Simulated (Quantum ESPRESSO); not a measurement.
# Magnetic state of NiS from several starts, part 2 of 3

A self-consistent run ends on one state, which hangs on the start. Several orders of NiS are started in Quantum ESPRESSO and their energies compared.

Quantum ESPRESSO 7.5; PBE with U = 6 eV on Ni d (ortho-atomic projectors); plane waves with GBRV 1.5 PBE potentials, no spin-orbit coupling.

So far, absolute magnetization (μB): step 2 (run 1, typed as ferro ++) 3.91.

The database entry behind the starting cell differs from later determinations by our own check (about 0.4 % short), so it need not match the best structure at ambient conditions.

### Step 3. Start 2: antiferro q=(0,1/2,0) +−−+

This order needs a doubled cell of 8 atoms. The wavevector q is in fractions of the reciprocal vectors of the crystal's primitive cell, as the cells of these inputs are built from it; moments change sign between cells as cos(2π q·R).

File pw.in:

```
&CONTROL
  calculation = 'scf'
  prefix = 'pwscf'
  outdir = './tmp'
  pseudo_dir = './pseudo'
  disk_io = 'nowf'
/
&SYSTEM
  ibrav = 0
  celldm(1) = 8
  nat = 8
  ntyp = 3
  ecutwfc = 40
  ecutrho = 280
  nbnd = 61
  occupations = 'smearing'
  smearing = 'fd'
  degauss = 0.00367493
  nspin = 2
  starting_magnetization(1) = 0.1111
  starting_magnetization(2) = -0.1111
  starting_magnetization(3) = 0
/
&ELECTRONS
  conv_thr = 1.6d-08
  electron_maxstep = 150
  mixing_beta = 0.3
/
ATOMIC_SPECIES
Ni1    58.6934 ni_pbe_v1.4.uspp.F.UPF
Ni2    58.6934 ni_pbe_v1.4.uspp.F.UPF
S      32.0600 s_pbe_v1.4.uspp.F.UPF
CELL_PARAMETERS alat
   0.8090389971054    0.0000000000000    0.0000000000000
  -0.8090389971054    1.4012966483092    0.0000000000000
   0.0000000000000    0.0000000000000    1.2613921881877
ATOMIC_POSITIONS crystal
Ni1     0.0000000000    0.0000000000    0.0000000000
Ni2     0.0000000000    0.5000000000    0.0000000000
Ni2     0.0000000000    0.0000000000    0.5000000000
Ni1     0.0000000000    0.5000000000    0.5000000000
S       0.3333333333    0.3333333334    0.2500000000
S       0.3333333333    0.8333333333    0.2500000000
S       0.6666666667    0.1666666666    0.7500000000
S       0.6666666667    0.6666666666    0.7500000000
K_POINTS automatic
8 4 4 0 0 0
HUBBARD {ortho-atomic}
U Ni1-3d 6.0000
U Ni2-3d 6.0000
```

The run is started by

```bash
OMP_NUM_THREADS=1 mpirun -n 4 pw.x -nk 4 -in pw.in > pw.out
```

Log:

```text
[banner, memory and clock lines left out]
Program PWSCF v.7.5 starts

     Message from routine setup:
     using ibrav=0 with symmetry is DISCOURAGED, use correct ibrav instead

     bravais-lattice index     =            0
     lattice parameter (alat)  =       8.0000  a.u.
     unit-cell volume          =     732.1830 (a.u.)^3
     number of atoms/cell      =            8
     number of atomic types    =            3
     number of electrons       =        96.00
     number of Kohn-Sham states=           61
     kinetic-energy cutoff     =      40.0000  Ry
     charge density cutoff     =     280.0000  Ry
     scf convergence threshold =      1.6E-08
     mixing beta               =       0.3000
     number of iterations used =            8  plain     mixing
     Exchange-correlation=  SLA  PW   PBX  PBC
                           (   1   4   3   4   0   0   0)
     Hubbard projectors: ortho-atomic
     Hubbard parameters of DFT+U (Dudarev formulation) in eV:
     U(Ni1-3d) =  6.0000
     U(Ni2-3d) =  6.0000

     Internal variables: lda_plus_u =T, lda_plus_u_kind = 0

     Internal variables: orbital_resolved =F, hub_pot_fix =F, apply_U = F

     celldm(1)=   8.000000  celldm(2)=   0.000000  celldm(3)=   0.000000
     celldm(4)=   0.000000  celldm(5)=   0.000000  celldm(6)=   0.000000

     crystal axes: (cart. coord. in units of alat)
               a(1) = (   0.809039   0.000000   0.000000 )
               a(2) = (  -0.809039   1.401297   0.000000 )
               a(3) = (   0.000000   0.000000   1.261392 )

     reciprocal axes: (cart. coord. in units 2 pi/alat)
               b(1) = (  1.236034  0.713625 -0.000000 )
               b(2) = (  0.000000  0.713625  0.000000 )
               b(3) = (  0.000000 -0.000000  0.792775 )

     PseudoPot. # 1 for Ni read from file:
     ni_pbe_v1.4.uspp.F.UPF
     Pseudo is Ultrasoft + core correction, Zval = 18.0

     PseudoPot. # 2 for Ni read from file:
     ni_pbe_v1.4.uspp.F.UPF
     Pseudo is Ultrasoft + core correction, Zval = 18.0

     PseudoPot. # 3 for S  read from file:
     s_pbe_v1.4.uspp.F.UPF
     Pseudo is Ultrasoft + core correction, Zval =  6.0

     atomic species   valence    mass     pseudopotential
     Ni1              18.00    58.69340     Ni( 1.00)
     Ni2              18.00    58.69340     Ni( 1.00)
     S                 6.00    32.06000     S ( 1.00)

     Starting magnetic structure
     atomic species   magnetization
     Ni1             0.111
     Ni2            -0.111
     S               0.000

      8 Sym. Ops., with inversion, found ( 4 have fractional translation)

   Cartesian axes

     site n.     atom                  positions (alat units)
         1        Ni1    tau(   1) = (   0.0000000   0.0000000   0.0000000  )
         2        Ni2    tau(   2) = (  -0.4045195   0.7006483   0.0000000  )
         3        Ni2    tau(   3) = (   0.0000000   0.0000000   0.6306961  )
         4        Ni1    tau(   4) = (  -0.4045195   0.7006483   0.6306961  )
         5        S      tau(   5) = (  -0.0000000   0.4670989   0.3153480  )
         6        S      tau(   6) = (  -0.4045195   1.1677472   0.3153480  )
         7        S      tau(   7) = (   0.4045195   0.2335494   0.9460441  )
         8        S      tau(   8) = (   0.0000000   0.9341978   0.9460441  )

     number of k points=    39  Fermi-Dirac smearing, width (Ry)=  0.0037
                       cart. coord. in units 2pi/alat
        k(    1) = (   0.0000000   0.0000000   0.0000000), wk =   0.0078125
        k(    2) = (   0.0000000   0.0000000   0.1981937), wk =   0.0156250
        k(    3) = (   0.0000000   0.0000000  -0.3963874), wk =   0.0078125
        k(    4) = (   0.0000000   0.1784062   0.0000000), wk =   0.0156250
        k(    5) = (   0.0000000   0.1784062   0.1981937), wk =   0.0312500
        [... 34 further k-points ...]

     Dense  grid:    57893 G-vectors     FFT dimensions: (  36,  72,  54)

     Smooth grid:    24935 G-vectors     FFT dimensions: (  27,  54,  48)

     Check: negative core charge=   -0.000010
     Generating pointlists ...
     new r_m :   0.2325 (alat units)  1.8598 (a.u.) for type    1
     new r_m :   0.2325 (alat units)  1.8598 (a.u.) for type    2
     new r_m :   0.2325 (alat units)  1.8598 (a.u.) for type    3

     Initial potential from superposition of free atoms

     starting charge      87.9999, renormalised to      96.0000

     STARTING HUBBARD OCCUPATIONS:

     =================== HUBBARD OCCUPATIONS ===================
     ------------------------ ATOM    1 ------------------------
     Tr[ns(  1)] (up, down, total) =   5.00000  3.00000  8.00000
     Atomic magnetic moment for atom   1 =   2.00000
     [... lines left out ...]
     ------------------------ ATOM    2 ------------------------
     Tr[ns(  2)] (up, down, total) =   3.00000  5.00000  8.00000
     Atomic magnetic moment for atom   2 =  -2.00000
     [... lines left out ...]
     ------------------------ ATOM    3 ------------------------
     Tr[ns(  3)] (up, down, total) =   3.00000  5.00000  8.00000
     Atomic magnetic moment for atom   3 =  -2.00000
     [... lines left out ...]
     ------------------------ ATOM    4 ------------------------
     Tr[ns(  4)] (up, down, total) =   5.00000  3.00000  8.00000
     Atomic magnetic moment for atom   4 =   2.00000
     [... lines left out ...]
     Number of occupied Hubbard levels =   32.0000

     Atomic wfc used for Hubbard projectors are orthogonalized

     Starting wfcs are   68 randomized atomic wfcs

     Self-consistent Calculation

     iteration #  1     ecut=    40.00 Ry     beta= 0.30
     Davidson diagonalization with overlap
     ethr =  1.00E-02,  avg # of iterations =  6.4

     =================== HUBBARD OCCUPATIONS ===================
     ------------------------ ATOM    1 ------------------------
     Tr[ns(  1)] (up, down, total) =   1.39640  0.56860  1.96500
     Atomic magnetic moment for atom   1 =   0.82780
     [... lines left out ...]
     ------------------------ ATOM    2 ------------------------
     Tr[ns(  2)] (up, down, total) =   0.56830  1.39687  1.96516
     Atomic magnetic moment for atom   2 =  -0.82857
     [... lines left out ...]
     ------------------------ ATOM    3 ------------------------
     Tr[ns(  3)] (up, down, total) =   0.56830  1.39687  1.96516
     Atomic magnetic moment for atom   3 =  -0.82857
     [... lines left out ...]
     ------------------------ ATOM    4 ------------------------
     Tr[ns(  4)] (up, down, total) =   1.39640  0.56860  1.96500
     Atomic magnetic moment for atom   4 =   0.82780
     [... lines left out ...]
     Number of occupied Hubbard levels =    7.8603

     total energy              =   -1411.89424621 Ry
     estimated scf accuracy    <     180.95902192 Ry

     total magnetization       =    -0.00 Bohr mag/cell
     absolute magnetization    =     3.99 Bohr mag/cell

     iteration #  2     ecut=    40.00 Ry     beta= 0.30
     Davidson diagonalization with overlap
     ethr =  1.00E-02,  avg # of iterations =  3.3

     total energy              =   -1464.39845813 Ry
     estimated scf accuracy    <      66.66661371 Ry

     total magnetization       =     0.00 Bohr mag/cell
     absolute magnetization    =     0.40 Bohr mag/cell

     [... further iterations left out ...]

     iteration # 25     ecut=    40.00 Ry     beta= 0.30
     Davidson diagonalization with overlap
     ethr =  3.86E-11,  avg # of iterations =  2.0

     total energy              =   -1468.96318833 Ry
     estimated scf accuracy    <       0.00000002 Ry

     total magnetization       =     0.00 Bohr mag/cell
     absolute magnetization    =     6.50 Bohr mag/cell

     iteration # 26     ecut=    40.00 Ry     beta= 0.30
     Davidson diagonalization with overlap
     ethr =  1.77E-11,  avg # of iterations =  1.8

     Magnetic moment per site  (integrated on atomic sphere of radius R)
     atom   1 (R=0.232)  charge= 16.3337  magn=  1.4673
     atom   2 (R=0.232)  charge= 16.3336  magn= -1.4673
     atom   3 (R=0.232)  charge= 16.3336  magn= -1.4673
     atom   4 (R=0.232)  charge= 16.3337  magn=  1.4673
     atom   5 (R=0.232)  charge=  4.1508  magn= -0.0000
     atom   6 (R=0.232)  charge=  4.1508  magn= -0.0000
     atom   7 (R=0.232)  charge=  4.1508  magn= -0.0000
     atom   8 (R=0.232)  charge=  4.1508  magn= -0.0000

     End of self-consistent calculation

     =================== HUBBARD OCCUPATIONS ===================
     ------------------------ ATOM    1 ------------------------
     Tr[ns(  1)] (up, down, total) =   4.93312  3.48244  8.41556
     Atomic magnetic moment for atom   1 =   1.45067
     [... lines left out ...]
     ------------------------ ATOM    2 ------------------------
     Tr[ns(  2)] (up, down, total) =   3.48244  4.93311  8.41555
     Atomic magnetic moment for atom   2 =  -1.45067
     [... lines left out ...]
     ------------------------ ATOM    3 ------------------------
     Tr[ns(  3)] (up, down, total) =   3.48244  4.93311  8.41555
     Atomic magnetic moment for atom   3 =  -1.45067
     [... lines left out ...]
     ------------------------ ATOM    4 ------------------------
     Tr[ns(  4)] (up, down, total) =   4.93312  3.48244  8.41556
     Atomic magnetic moment for atom   4 =   1.45067
     [... lines left out ...]
     Number of occupied Hubbard levels =   33.6622

     [... lines left out ...]
     the Fermi energy is    12.9886 ev

!    total energy              =   -1468.96318839 Ry
     estimated scf accuracy    <       0.00000001 Ry
     smearing contrib. (-TS)   =      -0.00000048 Ry
     internal energy E=F+TS    =   -1468.96318792 Ry

     The total energy is F=E-TS. E is the sum of the following terms:
     one-electron contribution =   -1033.74356973 Ry
     hartree contribution      =     565.85354957 Ry
     xc contribution           =    -176.72863235 Ry
     ewald contribution        =    -824.80575957 Ry
     Hubbard energy            =       0.46122417 Ry

     total magnetization       =    -0.00 Bohr mag/cell
     absolute magnetization    =     6.50 Bohr mag/cell

     convergence has been achieved in  26 iterations
```

The job ended after 3.6 min (4 MPI ranks of Arm Neoverse V2, shared host; peak memory 0.84 GiB; 14 min of CPU time).

Spin moment in the atom's sphere by atom:

| atom | spin moment in the atom's sphere (μB) |
| --- | --- |
| Ni1 | 1.47 |
| Ni2 | -1.47 |
| Ni3 | -1.47 |
| Ni4 | 1.47 |
| S5 | 0.00 |
| S6 | 0.00 |
| S7 | 0.00 |
| S8 | 0.00 |

This step gave:

| Property | Result |
| --- | --- |
| smearing term TS | 6.48e-6 eV |
| magnetization | 0 μB |
| absolute magnetization | 6.499 μB |
| final state | antiferromagnetic |

### Step 4. Run 3, typed as antiferro q=(0,0,1/2) +−+−

The cell is doubled to 8 atoms to hold this order.

File pw.in:

```
&CONTROL
  calculation = 'scf'
  prefix = 'pwscf'
  outdir = './tmp'
  pseudo_dir = './pseudo'
  disk_io = 'nowf'
/
&SYSTEM
  ibrav = 0
  celldm(1) = 8
  nat = 8
  ntyp = 3
  ecutwfc = 40
  ecutrho = 280
  nbnd = 61
  occupations = 'smearing'
  smearing = 'fd'
  degauss = 0.00367493
  nspin = 2
  starting_magnetization(1) = 0.1111
  starting_magnetization(2) = -0.1111
  starting_magnetization(3) = 0
/
&ELECTRONS
  conv_thr = 1.6d-08
  electron_maxstep = 150
  mixing_beta = 0.3
/
ATOMIC_SPECIES
Ni1    58.6934 ni_pbe_v1.4.uspp.F.UPF
Ni2    58.6934 ni_pbe_v1.4.uspp.F.UPF
S      32.0600 s_pbe_v1.4.uspp.F.UPF
CELL_PARAMETERS alat
   0.8090389971054    0.0000000000000    0.0000000000000
  -0.4045194985527    0.7006483241546    0.0000000000000
   0.0000000000000    0.0000000000000    2.5227843763754
ATOMIC_POSITIONS crystal
Ni1     0.0000000000    0.0000000000    0.0000000000
Ni2     0.0000000000    0.0000000000    0.5000000000
Ni1     0.0000000000    0.0000000000    0.2500000000
Ni2     0.0000000000    0.0000000000    0.7500000000
S       0.3333333333    0.6666666667    0.1250000000
S       0.3333333333    0.6666666667    0.6250000000
S       0.6666666667    0.3333333333    0.3750000000
S       0.6666666667    0.3333333333    0.8750000000
K_POINTS automatic
8 8 2 0 0 0
HUBBARD {ortho-atomic}
U Ni1-3d 6.0000
U Ni2-3d 6.0000
```

Log:

```text
     [... lines left out ...]
Program PWSCF v.7.5 starts
     [... lines left out ...]
     number of atoms/cell      =            8
     [... lines left out ...]
     number of electrons       =        96.00
     number of Kohn-Sham states=           61
     kinetic-energy cutoff     =      40.0000  Ry
     charge density cutoff     =     280.0000  Ry
     scf convergence threshold =      1.6E-08
     [... lines left out ...]
     12 Sym. Ops. (no inversion) found ( 6 have fractional translation)
     [... lines left out ...]
     number of k points=    20  Fermi-Dirac smearing, width (Ry)=  0.0037
     [... lines left out ...]
     iteration # 23     ecut=    40.00 Ry     beta= 0.30
     [... lines left out ...]
     Magnetic moment per site  (integrated on atomic sphere of radius R)
     atom   1 (R=0.232)  charge= 16.3407  magn=  1.4460
     atom   2 (R=0.232)  charge= 16.3407  magn= -1.4460
     atom   3 (R=0.232)  charge= 16.3407  magn=  1.4460
     atom   4 (R=0.232)  charge= 16.3407  magn= -1.4460
     atom   5 (R=0.232)  charge=  4.1584  magn=  0.2183
     atom   6 (R=0.232)  charge=  4.1584  magn= -0.2183
     atom   7 (R=0.232)  charge=  4.1374  magn=  0.0000
     atom   8 (R=0.232)  charge=  4.1374  magn=  0.0000
     [... lines left out ...]
     Tr[ns(  1)] (up, down, total) =   4.93150  3.49775  8.42925
     [... lines left out ...]
     Tr[ns(  2)] (up, down, total) =   3.49774  4.93149  8.42923
     [... lines left out ...]
     Tr[ns(  3)] (up, down, total) =   4.93150  3.49775  8.42925
     [... lines left out ...]
     Tr[ns(  4)] (up, down, total) =   3.49774  4.93149  8.42923
     [... lines left out ...]
     the Fermi energy is    13.0136 ev
!    total energy              =   -1468.96769119 Ry
     estimated scf accuracy    <          7.4E-09 Ry
     smearing contrib. (-TS)   =      -0.00000343 Ry
     [... lines left out ...]
     total magnetization       =     0.00 Bohr mag/cell
     absolute magnetization    =     6.80 Bohr mag/cell
     convergence has been achieved in  23 iterations
```

Run time: 99 s. Hardware: 4 MPI ranks; peak memory 0.61 GiB.

Spin moment in the atom's sphere by atom:

| atom | spin moment in the atom's sphere (μB) |
| --- | --- |
| Ni1 | 1.45 |
| Ni2 | -1.45 |
| Ni3 | 1.45 |
| Ni4 | -1.45 |
| S5 | 0.22 |
| S6 | -0.22 |
| S7 | 0.00 |
| S8 | 0.00 |

This step gave:

```yaml
smearing_term_ts: 4.67e-5 eV
magnetization: 0 μB
absolute_magnetization: 6.795 μB
final_state: antiferromagnetic
```

### Step 5. Run 4, typed as antiferro q=(0,1/2,0) +−+−

The cell is doubled to 8 atoms to hold this order.

File pw.in:

```
&CONTROL
  calculation = 'scf'
  prefix = 'pwscf'
  outdir = './tmp'
  pseudo_dir = './pseudo'
  disk_io = 'nowf'
/
&SYSTEM
  ibrav = 0
  celldm(1) = 8
  nat = 8
  ntyp = 3
  ecutwfc = 40
  ecutrho = 280
  nbnd = 61
  occupations = 'smearing'
  smearing = 'fd'
  degauss = 0.00367493
  nspin = 2
  starting_magnetization(1) = 0.1111
  starting_magnetization(2) = -0.1111
  starting_magnetization(3) = 0
/
&ELECTRONS
  conv_thr = 1.6d-08
  electron_maxstep = 150
  mixing_beta = 0.3
/
ATOMIC_SPECIES
Ni1    58.6934 ni_pbe_v1.4.uspp.F.UPF
Ni2    58.6934 ni_pbe_v1.4.uspp.F.UPF
S      32.0600 s_pbe_v1.4.uspp.F.UPF
CELL_PARAMETERS alat
   0.8090389971054    0.0000000000000    0.0000000000000
  -0.8090389971054    1.4012966483092    0.0000000000000
   0.0000000000000    0.0000000000000    1.2613921881877
ATOMIC_POSITIONS crystal
Ni1     0.0000000000    0.0000000000    0.0000000000
Ni2     0.0000000000    0.5000000000    0.0000000000
Ni1     0.0000000000    0.0000000000    0.5000000000
Ni2     0.0000000000    0.5000000000    0.5000000000
S       0.3333333333    0.3333333334    0.2500000000
S       0.3333333333    0.8333333333    0.2500000000
S       0.6666666667    0.1666666666    0.7500000000
S       0.6666666667    0.6666666666    0.7500000000
K_POINTS automatic
8 4 4 0 0 0
HUBBARD {ortho-atomic}
U Ni1-3d 6.0000
U Ni2-3d 6.0000
```

Log:

```text
     [... lines left out ...]
Program PWSCF v.7.5 starts
     [... lines left out ...]
     number of atoms/cell      =            8
     [... lines left out ...]
     number of electrons       =        96.00
     number of Kohn-Sham states=           61
     kinetic-energy cutoff     =      40.0000  Ry
     charge density cutoff     =     280.0000  Ry
     scf convergence threshold =      1.6E-08
     [... lines left out ...]
      8 Sym. Ops., with inversion, found ( 4 have fractional translation)
     [... lines left out ...]
     number of k points=    39  Fermi-Dirac smearing, width (Ry)=  0.0037
     [... lines left out ...]
     iteration # 24     ecut=    40.00 Ry     beta= 0.30
     [... lines left out ...]
     Magnetic moment per site  (integrated on atomic sphere of radius R)
     atom   1 (R=0.232)  charge= 16.3450  magn=  1.4256
     atom   2 (R=0.232)  charge= 16.3450  magn= -1.4256
     atom   3 (R=0.232)  charge= 16.3450  magn=  1.4256
     atom   4 (R=0.232)  charge= 16.3450  magn= -1.4256
     atom   5 (R=0.232)  charge=  4.1457  magn= -0.0721
     atom   6 (R=0.232)  charge=  4.1457  magn=  0.0721
     atom   7 (R=0.232)  charge=  4.1457  magn=  0.0721
     atom   8 (R=0.232)  charge=  4.1457  magn= -0.0721
     [... lines left out ...]
     Tr[ns(  1)] (up, down, total) =   4.92774  3.51000  8.43774
     [... lines left out ...]
     Tr[ns(  2)] (up, down, total) =   3.50999  4.92774  8.43773
     [... lines left out ...]
     Tr[ns(  3)] (up, down, total) =   4.92774  3.51000  8.43774
     [... lines left out ...]
     Tr[ns(  4)] (up, down, total) =   3.50999  4.92774  8.43773
     [... lines left out ...]
     the Fermi energy is    12.9689 ev
!    total energy              =   -1468.96012413 Ry
     estimated scf accuracy    <          8.2E-09 Ry
     smearing contrib. (-TS)   =      -0.00008363 Ry
     [... lines left out ...]
     total magnetization       =     0.00 Bohr mag/cell
     absolute magnetization    =     6.48 Bohr mag/cell
     convergence has been achieved in  24 iterations
```

It took 3.3 min on 4 MPI ranks; peak memory 0.85 GiB; 13 min of CPU time.

Read from the output:

```yaml
smearing_term_ts: 0.001138 eV
magnetization: 0 μB
absolute_magnetization: 6.476 μB
final_state: antiferromagnetic
largest_moment: 1.426 μB
```

[end of part 2 of 3]

[Logs and program files are shortened in this print: banners, set-up blocks, solver, clock and traceback lines can be left out without a mark of their own.]

[Logs are printed without paths, hosts, clocks, repeated set-up lines and the standing remarks that a program may print on its own settings, such as how far it seeks lower states.]

[Hosts, paths, dates, database ids (printed as entryN), source tags and the programs' standing remarks are cut or masked in the printed files.]

[Where a cell is said to come from a database of computed structures, the database is the Materials Project.]
